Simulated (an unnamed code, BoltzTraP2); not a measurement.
**SrGaGeH: deformation potentials from strained cells**

What does a small strain do to the gap and valleys of SrGaGeH? The cell was relaxed beforehand at this level; its volume lies 9.0 % under that of the starting entry.

Main program and level: unnamed code; DFT LDA, scalar-relativistic, plane waves, PAW.

**1. Starting point**

It takes space group P3m1 (No. 156, trigonal). Conventional cell: a = 4.153 Å, b = 4.153 Å, c = 4.782 Å, α = 90.00°, β = 90.00°, γ = 120.00°. Nearest to Sr lie 3 H at 2.43 Å. Nearest to Ga lie 1 H at 1.73 Å and 3 Ge at 2.46 Å. Nearest to Ge lie 3 Ga at 2.46 Å. Nearest to H lie 1 Ga at 1.73 Å and 3 Sr at 2.43 Å. Farther neighbours are not listed.

**2. Tighter thresholds**

The runs that follow take small differences, which need a base closer to rest than an ordinary relaxation gives.

Input file input.yaml:

```yaml
crystal:
  lattice:
    - [4.1528468857, 0.0, 0.0]
    - [-2.0764234429, 3.5964709011, 0.0]
    - [0.0, 0.0, 4.7822794829]
  atoms:
    - { symbol: Sr, position: [0.3333333333, 0.6666666667, -0.0038855272] }
    - { symbol: Ga, position: [0.0, 0.0, 0.5534825398] }
    - { symbol: Ge, position: [0.6666666667, 0.3333333333, 0.4339272938] }
    - { symbol: H, position: [0.0, 0.0, 0.9150756936] }
kpoints:
  mp_grid: { grid: [12, 12, 8] }
hamiltonian:
  xc: lda
scf:
  occupations: { method: fixed }
output:
  forces: true
  stress: true
  eigenvalues: true
relax:
  adjacent_minimum: "off"
  f_tol: 0.001
  max_steps: 60
  cell: { stress_tol: 0.01 }
```

Run with:

```console
> dft run input.yaml --threads 2 --pin off --max-ram 5120MiB --backend cpu --events-out ev --progress --plain --runs-dir out
```

Numbers of over 12 decimals in the logs are rounded to 6 here.

The log of the run:

```text
Engine: dft, aarch64-unknown-linux-gnu
Pseudopotentials: kind: paw
Pseudopotential: Sr, paw, valence charge 10, recommended cutoff 420 eV (normal), Sr.paw
Pseudopotential: Ga, paw, valence charge 13, recommended cutoff 420 eV (normal), Ga.paw
Pseudopotential: Ge, paw, valence charge 14, recommended cutoff 420 eV (normal), Ge.paw
[...]
cell:  # Å, volume = 71.4374 Å³
    - [4.152296, 2.8863623236156735e-11, 0]
    - [-2.076148, 3.595994, 0]
    - [0, 0, 4.784301]
  atoms:
    - { symbol: Sr, position: [0.333333, 0.666667, -0.00394501] }
    - { symbol: Ga, position: [0, 0, 0.553487] }
    - { symbol: Ge, position: [0.666667, 0.333333, 0.433987] }
    - { symbol: H, position: [0, 0, 0.915071] }
[key lines of the parts left out:]
SCF converged after 6 iterations
Free energy (F): -11384.896725 eV
Fermi energy:    9.374022 eV
P = ⅓ Tr σ = 0.0016 GPa (0.016 kbar)
```

It took 50 s on 2 threads of Arm Neoverse V2, shared host; peak memory 0.53 GiB; 100 s of CPU time.

Little changed from the start: no atom moved by 0.005 Å and no cell edge by 0.1 %.

Numbers from this step:

- free energy: -11384.8967 eV
- pressure: 0.001586 GPa
- energy per atom: -2846.2242 eV
- volume per atom: 17.86 Å³
- VBM k: 0, 0, -0.5
- CBM k: 0, -0.5, 0
- gap on the ground-state mesh: 0.3426 eV
- direct gap on the ground-state mesh: 0.4652 eV

**3. Curvature at the band edges**

The curvature is taken from levels at small steps around each extremum, in 13 directions and at two step lengths.

Input file input.yaml:

```yaml
crystal:
  lattice:
    - [4.1522960496, 0.0, 0.0]
    - [-2.0761480248, 3.595993863, 0.0]
    - [0.0, 0.0, 4.7843007322]
  atoms:
    - { symbol: Sr, position: [0.3333333333, 0.6666666667, -0.0039450062] }
    - { symbol: Ga, position: [0.0, 0.0, 0.5534867155] }
    - { symbol: Ge, position: [0.6666666667, 0.3333333333, 0.4339873791] }
    - { symbol: H, position: [0.0, 0.0, 0.9150709115] }
kpoints:
  mp_grid: { grid: [12, 12, 8] }
hamiltonian:
  xc: lda
scf:
  occupations: { method: gaussian, width: 0.01 }
  n_extra_bands: 10
output:
  eigenvalues: true
  eigenstates:
    kpoints:
      - [0.0, -0.5, 0.0]
      - [0.005286868, -0.502643434, 0.0]
      - [0.0, -0.495421438, 0.0]
      - [0.0, -0.5, 0.006091561]
      - [0.00373838, -0.498631658, 0.0]
      - [0.00373838, -0.505106722, 0.0]
      - [0.00373838, -0.50186919, 0.004307384]
      - [0.00373838, -0.50186919, -0.004307384]
      [... 204 more points cut here ...]
checkpoint:
  read: start.run
  write: ck
  compress: false
  write_wavefunctions: false
  write_every: 100000
```

The log of the run:

```text
[...]
Crystal: 4 atoms, lattice volume = 71.437 Å³
Basis set: ecut = 420 eV, 1389 PW (Γ)
Bands: 29, of which v1, the nominal top of the filled ones, is band 19 counted from 1 (18 counted from 0)
Symmetry: 6 space group operations
[...]
k-points: 131 of 1152 (time reversal used)
[...]
--- Band table (eV; the first three rows and the last of 131) ---
  k-point 0: bands = [... 15 lower, 4.4693, 7.4537, 8.4967, 8.4967, 9.9898, 12.7187, 12.7187, 13.5506, ... 6 higher]
  k-point 1: bands = [... 15 lower, 4.1521, 7.7276, 8.5653, 8.5653, 10.0833, 12.2304, 12.2304, 13.4702, ... 6 higher]
  k-point 2: bands = [... 15 lower, 3.4997, 8.2998, 8.7538, 8.7538, 10.2540, 11.6005, 11.6005, 12.8358, ... 6 higher]
  k-point 130: bands = [... 15 lower, 1.8888, 4.9572, 6.0114, 7.8193, 11.7432, 13.3543, 13.7486, 14.3263, ... 6 higher]
[key lines of the parts left out:]
SCF converged after 3 iterations
Free energy (F): -11384.896725 eV
Fermi energy:    9.545184 eV
```

It took 25 s on 2 threads; peak memory 0.53 GiB; 50 s of CPU time.

Numbers from this step:

```
gap                             : 0.3426 eV
least direct gap at the extrema : 0.4652 eV
```

Principal masses from central differences at 0.008 and 0.03 1/Å; none where several bands meet, where no mass tensor could be fitted or where the gap at the point is too small for a parabola. Band extrema:

```
      band  point  k1    k2    k3  valleys in the zone  degeneracy  E - E_VBM (eV)  direct gap there (eV)  m1 (m_e)  m2 (m_e)  m3 (m_e)  DOS mass of one valley (m_e)  conductivity mass (m_e)  non-parabolicity (1/eV)
conduction      M   0  -0.5     0                    3           1          0.3426                   1.31     0.123      0.33      9.09                         0.716                    0.266                        -
conduction      A   0     0  -0.5                    1           1          0.4652                 0.4652    0.0347    0.0347     0.137                        0.0549                   0.0462                      1.8
conduction      Γ   0     0     0                    1           1          0.6158                  1.493    0.0926    0.0927         1                         0.205                    0.133                     0.75
   valence      A   0     0  -0.5                    1           1               0                 0.4652     0.124     0.246     0.249                         0.197                    0.186                        -
```

The refined gap is 0.343 eV, within a few meV of the value on the ground-state mesh.

**4. Strained cell: uniform, +0.5 %**

Uniform scaling of the cell gives the volume potentials and the stiffness against it.

The cell differs from the one that the last finished run ended in (a 4.152 → 4.173 Å, b 4.152 → 4.173 Å, c 4.784 → 4.808 Å).

Input file input.yaml:

```yaml
crystal:
  lattice:
    - [4.1730575299, 0.0, 0.0]
    - [-2.086528765, 3.6139738323, 0.0]
    - [0.0, 0.0, 4.8082222359]
  atoms:
    - { symbol: Sr, position: [0.3333333333, 0.6666666667, -0.0039450062] }
    - { symbol: Ga, position: [0.0, 0.0, 0.5534867155] }
    - { symbol: Ge, position: [0.6666666667, 0.3333333333, 0.4339873791] }
    - { symbol: H, position: [0.0, 0.0, 0.9150709115] }
kpoints:
  mp_grid: { grid: [9, 9, 6] }
hamiltonian:
  xc: lda
scf:
  occupations: { method: gaussian, width: 0.01 }
  n_extra_bands: 7
output:
  forces: true
  stress: true
  eigenvalues: true
  eigenstates:
    kpoints:
      - [0.5, 0.5, 0.0]
      - [0.0, 0.5, 0.0]
      - [0.5, 0.0, 0.0]
      - [0.0, 0.0, 0.5]
      - [0.0, 0.0, 0.0]
      - [0.0, 0.0, 0.5]
  write_potential: true
  volumetric_format: npy
relax:
  adjacent_minimum: "off"
  f_tol: 0.002
  max_steps: 30
```

The log of the run:

```text
[...]
--- Relaxed structure (5 steps of the walk, 4 accepted, 0 SCFs on fresh bases) ---
  F+E_penalty+E_count = -11384.89211152 eV   max|allowed force component| = 4.857e-4 eV/Å
  atoms:
    - { symbol: Sr, position: [0.333333, 0.666667, -0.00344964] }
    - { symbol: Ga, position: [0, 0, 0.553867] }
    - { symbol: Ge, position: [0.666667, 0.333333, 0.434228] }
    - { symbol: H, position: [0, 0, 0.913955] }
[key lines of the parts left out:]
SCF converged after 3 iterations
Free energy (F): -11384.892112 eV
Fermi energy:    9.371107 eV
P = ⅓ Tr σ = -0.8967 GPa (-8.967 kbar)
```

Run time: 27 s. Hardware: 2 threads; peak memory 0.45 GiB.

The steps of the relaxation:

```
step  energy less that of the first step (eV)  largest force component (eV/Å)
   1                                   0.0000                          0.0337
   2                                  -0.0001                          0.0150
   3                                  -0.0001                          0.0134
   4                                  -0.0001                          0.0027
   5                                  -0.0001                          0.0005
```

Relaxation step 3 was tried and not accepted.

Forces are held to the 6 operations that the run works with; a distortion that breaks them can't arise in this run.

Final coordinates:

```
Sr Ga Ge H
1.0
     4.17306    0.00000    0.00000
    -2.08653    3.61397    0.00000
     0.00000    0.00000    4.80822
Sr Ga Ge H
1 1 1 1
Direct
  0.33333 0.66667 0.99655
  0.00000 0.00000 0.55387
  0.66667 0.33333 0.43423
  0.00000 0.00000 0.91395
```

From the run's Fermi level; bands 1 to 19 are filled. Levels at the listed points:

```
 k1   k2   k3  band 17 (eV)  band 18 (eV)  band 19 (eV)  band 20 (eV)  band 21 (eV)  band 22 (eV)
0.5  0.5    0        -3.679        -2.032        -1.121        0.1616         1.484         2.672
  0  0.5    0        -3.679        -2.032        -1.121        0.1616         1.484         2.672
0.5    0    0        -3.679        -2.032        -1.121        0.1616         1.484         2.672
  0    0  0.5       -0.4341       -0.4341       -0.1786        0.1961         1.409         1.409
  0    0    0        -2.083         -1.04         -1.04        0.3924         3.136         3.136
  0    0  0.5       -0.4341       -0.4341       -0.1786        0.1961         1.409         1.409
```

The pressure is -0.90 GPa.

**5. Strained cell: uniform, -0.5 %**

The opposite sign, so that central differences cancel the even orders.

The cell differs from the one that the last finished run ended in (a 4.173 → 4.132 Å, b 4.173 → 4.132 Å, c 4.808 → 4.760 Å).

input.yaml: that of step 4 with these lines changed.

```diff
@@ -2,5 +2,5 @@
   lattice:
-    - [4.1730575299, 0.0, 0.0]
-    - [-2.086528765, 3.6139738323, 0.0]
-    - [0.0, 0.0, 4.8082222359]
+    - [4.1315345694, 0.0, 0.0]
+    - [-2.0657672847, 3.5780138937, 0.0]
+    - [0.0, 0.0, 4.7603792286]
   atoms:
```

The log of the run:

```text
[...]
Crystal: 4 atoms, lattice volume = 70.371 Å³
Basis set: ecut = 420 eV, 1347 PW (Γ)
Bands: 26, of which v1, the nominal top of the filled ones, is band 19 counted from 1 (18 counted from 0)
Symmetry: 6 space group operations
[...]
k-points: 62 of 486 (time reversal used)
[...]
--- Relaxed structure (6 steps of the walk, 4 accepted, 0 SCFs on fresh bases) ---
  F+E_penalty+E_count = -11384.89209797 eV   max|allowed force component| = 5.230e-5 eV/Å
  atoms:
    - { symbol: Sr, position: [0.333333, 0.666667, -0.0043646] }
    - { symbol: Ga, position: [0, 0, 0.553092] }
    - { symbol: Ge, position: [0.666667, 0.333333, 0.433802] }
    - { symbol: H, position: [0, 0, 0.916070] }
[key lines of the parts left out:]
SCF converged after 5 iterations
Free energy (F): -11384.892098 eV
Fermi energy:    9.744647 eV
P = ⅓ Tr σ = 0.9487 GPa (9.487 kbar)
```

Elapsed: 28 s, on 2 threads; peak memory 0.45 GiB; 55 s of CPU time.

Hardly anything moved in the relaxation; the energy changed by under 0.2 meV an atom.

From the run's Fermi level; bands 1 to 19 are filled. Levels at the listed points:

```
 k1   k2   k3  band 17 (eV)  band 18 (eV)  band 19 (eV)  band 20 (eV)  band 21 (eV)  band 22 (eV)
0.5  0.5    0        -3.742        -2.083        -1.178        0.1588         1.552         2.735
  0  0.5    0        -3.742        -2.083        -1.178        0.1588         1.552         2.735
0.5    0    0        -3.742        -2.083        -1.178        0.1588         1.552         2.735
  0    0  0.5       -0.4443       -0.4443       -0.1853        0.3725           1.4           1.4
  0    0    0        -2.121        -1.079        -1.079        0.4752          3.19          3.19
  0    0  0.5       -0.4443       -0.4443       -0.1853        0.3725           1.4           1.4
```

The pressure is 0.95 GPa.

**6. Strained cell: along x, +0.5 %**

A stretch along x gives the potentials and stresses for that axis.

The cell differs from the one that the last finished run ended in (a 4.132 → 4.173 Å, b 4.132 → 4.157 Å, c 4.760 → 4.784 Å).

input.yaml: that of step 5 with these lines changed.

```diff
@@ -2,5 +2,5 @@
   lattice:
-    - [4.1315345694, 0.0, 0.0]
-    - [-2.0657672847, 3.5780138937, 0.0]
-    - [0.0, 0.0, 4.7603792286]
+    - [4.1730575299, 0.0, 0.0]
+    - [-2.086528765, 3.595993863, 0.0]
+    - [0.0, 0.0, 4.7843007322]
   atoms:
```

The log of the run:

```text
[...]
Crystal: 4 atoms, lattice volume = 71.795 Å³
Basis set: ecut = 420 eV, 1389 PW (Γ)
Bands: 26, of which v1, the nominal top of the filled ones, is band 19 counted from 1 (18 counted from 0)
Symmetry: 2 space group operations
[...]
k-points: 140 of 486 (time reversal used)
[...]
--- Relaxed structure (4 steps of the walk, 3 accepted, 0 SCFs on fresh bases) ---
  F+E_penalty+E_count = -11384.89434564 eV   max|allowed force component| = 4.058e-4 eV/Å
  atoms:
    - { symbol: Sr, position: [0.333646, 0.667292, -0.00385633] }
    - { symbol: Ga, position: [7.675839664942448e-6, 1.535167932988489e-5, 0.553472] }
    - { symbol: Ge, position: [0.666426, 0.332852, 0.433955] }
    - { symbol: H, position: [-7.978712865399825e-5, -0.000159574, 0.915029] }
[key lines of the parts left out:]
SCF converged after 3 iterations
Free energy (F): -11384.894346 eV
Fermi energy:    9.479414 eV
P = ⅓ Tr σ = -0.3611 GPa (-3.611 kbar)
```

Elapsed: 52 s, on 2 threads; peak memory 0.56 GiB.

No atom moved by 0.005 Å in the relaxation.

From the run's Fermi level; bands 1 to 19 are filled. Levels at the listed points:

```
 k1   k2   k3  band 17 (eV)  band 18 (eV)  band 19 (eV)  band 20 (eV)  band 21 (eV)  band 22 (eV)
0.5  0.5    0        -3.674        -2.025         -1.12         0.181         1.535          2.71
  0  0.5    0        -3.676        -2.067        -1.116        0.1485         1.513         2.729
0.5    0    0        -3.674        -2.025         -1.12         0.181         1.535          2.71
  0    0  0.5       -0.4463       -0.4162       -0.1607        0.2474         1.396         1.425
  0    0    0         -2.07        -1.067        -1.032        0.4185         3.146         3.172
  0    0  0.5       -0.4463       -0.4162       -0.1607        0.2474         1.396         1.425
```

**7. Strained cell: along x, -0.5 %**

The same strain reversed: the difference of the two runs gives the linear term.

The cell differs from the one that the last finished run ended in (a 4.173 → 4.132 Å, b 4.157 → 4.147 Å, γ 120.1 → 119.9°).

input.yaml: that of step 6 with these lines changed.

```diff
@@ -2,4 +2,4 @@
   lattice:
-    - [4.1730575299, 0.0, 0.0]
-    - [-2.086528765, 3.595993863, 0.0]
+    - [4.1315345694, 0.0, 0.0]
+    - [-2.0657672847, 3.595993863, 0.0]
     - [0.0, 0.0, 4.7843007322]
```

The log of the run:

```text
[...]
Crystal: 4 atoms, lattice volume = 71.080 Å³
Basis set: ecut = 420 eV, 1365 PW (Γ)
Bands: 26, of which v1, the nominal top of the filled ones, is band 19 counted from 1 (18 counted from 0)
Symmetry: 2 space group operations
[...]
k-points: 140 of 486 (time reversal used)
[...]
--- Relaxed structure (5 steps of the walk, 3 accepted, 0 SCFs on fresh bases) ---
  F+E_penalty+E_count = -11384.89431153 eV   max|allowed force component| = 1.381e-4 eV/Å
  atoms:
    - { symbol: Sr, position: [0.333015, 0.666030, -0.00396492] }
    - { symbol: Ga, position: [-1.832097146263924e-5, -3.664194292527848e-5, 0.553503] }
    - { symbol: Ge, position: [0.666920, 0.333840, 0.434061] }
    - { symbol: H, position: [8.319697014453893e-5, 0.000166394, 0.915001] }
[key lines of the parts left out:]
SCF converged after 5 iterations
Free energy (F): -11384.894312 eV
Fermi energy:    9.612028 eV
P = ⅓ Tr σ = 0.3599 GPa (3.599 kbar)
```

It took 61 s on 2 threads; peak memory 0.56 GiB.

Hardly anything moved in the relaxation; the energy changed by under 0.2 meV an atom.

From the run's Fermi level; bands 1 to 19 are filled. Levels at the listed points:

```
 k1   k2   k3  band 17 (eV)  band 18 (eV)  band 19 (eV)  band 20 (eV)  band 21 (eV)  band 22 (eV)
0.5  0.5    0        -3.725        -2.069        -1.157        0.1608         1.522         2.718
  0  0.5    0        -3.723        -2.025        -1.161         0.192         1.546         2.699
0.5    0    0        -3.725        -2.069        -1.157        0.1608         1.522         2.718
  0    0  0.5        -0.442       -0.4094       -0.1822        0.3381         1.409         1.435
  0    0    0        -2.113        -1.066        -1.028        0.4701         3.176         3.201
  0    0  0.5        -0.442       -0.4094       -0.1822        0.3381         1.409         1.435
```

**8. Strained cell: along z, +0.5 %**

A stretch along z gives the potentials and stresses for that axis.

The cell differs from the one that the last finished run ended in (a 4.132 → 4.152 Å, c 4.784 → 4.808 Å; other edges change by under 0.2 %).

input.yaml: that of step 7 with these lines changed.

```diff
@@ -2,5 +2,5 @@
   lattice:
-    - [4.1315345694, 0.0, 0.0]
-    - [-2.0657672847, 3.595993863, 0.0]
-    - [0.0, 0.0, 4.7843007322]
+    - [4.1522960496, 0.0, 0.0]
+    - [-2.0761480248, 3.595993863, 0.0]
+    - [0.0, 0.0, 4.8082222359]
   atoms:
```

The log of the run:

```text
[...]
Crystal: 4 atoms, lattice volume = 71.795 Å³
Basis set: ecut = 420 eV, 1391 PW (Γ)
Bands: 26, of which v1, the nominal top of the filled ones, is band 19 counted from 1 (18 counted from 0)
Symmetry: 6 space group operations
[...]
k-points: 62 of 486 (time reversal used)
[...]
--- Relaxed structure (6 steps of the walk, 6 accepted, 0 SCFs on fresh bases) ---
  F+E_penalty+E_count = -11384.89474062 eV   max|allowed force component| = 6.161e-5 eV/Å
  atoms:
    - { symbol: Sr, position: [0.333333, 0.666667, -0.00358013] }
    - { symbol: Ga, position: [0, 0, 0.553904] }
    - { symbol: Ge, position: [0.666667, 0.333333, 0.434324] }
    - { symbol: H, position: [0, 0, 0.913952] }
[key lines of the parts left out:]
SCF converged after 2 iterations
Free energy (F): -11384.894741 eV
Fermi energy:    9.495178 eV
P = ⅓ Tr σ = -0.2061 GPa (-2.061 kbar)
```

Wall time 30 s (2 threads); peak memory 0.45 GiB.

From the run's Fermi level; bands 1 to 19 are filled. Levels at the listed points:

```
 k1   k2   k3  band 17 (eV)  band 18 (eV)  band 19 (eV)  band 20 (eV)  band 21 (eV)  band 22 (eV)
0.5  0.5    0        -3.721         -2.04        -1.154        0.1701         1.493         2.675
  0  0.5    0        -3.721         -2.04        -1.154        0.1701         1.493         2.675
0.5    0    0        -3.721         -2.04        -1.154        0.1701         1.493         2.675
  0    0  0.5       -0.4215       -0.4215       -0.1932         0.293         1.428         1.428
  0    0    0        -2.119         -1.03         -1.03        0.4511         3.172         3.172
  0    0  0.5       -0.4215       -0.4215       -0.1932         0.293         1.428         1.428
```

(Part 1 of 2 ends here.)

[Launcher and loader lines and one remark on files are left out of these logs.]

[Logs are printed without paths, hosts, clocks, repeated set-up lines and the standing remarks that a program may print on its own settings, such as how far it seeks lower states.]

[Hosts, paths, dates, database ids (printed as entryN), source tags and the programs' standing remarks are cut or masked in the printed files.]
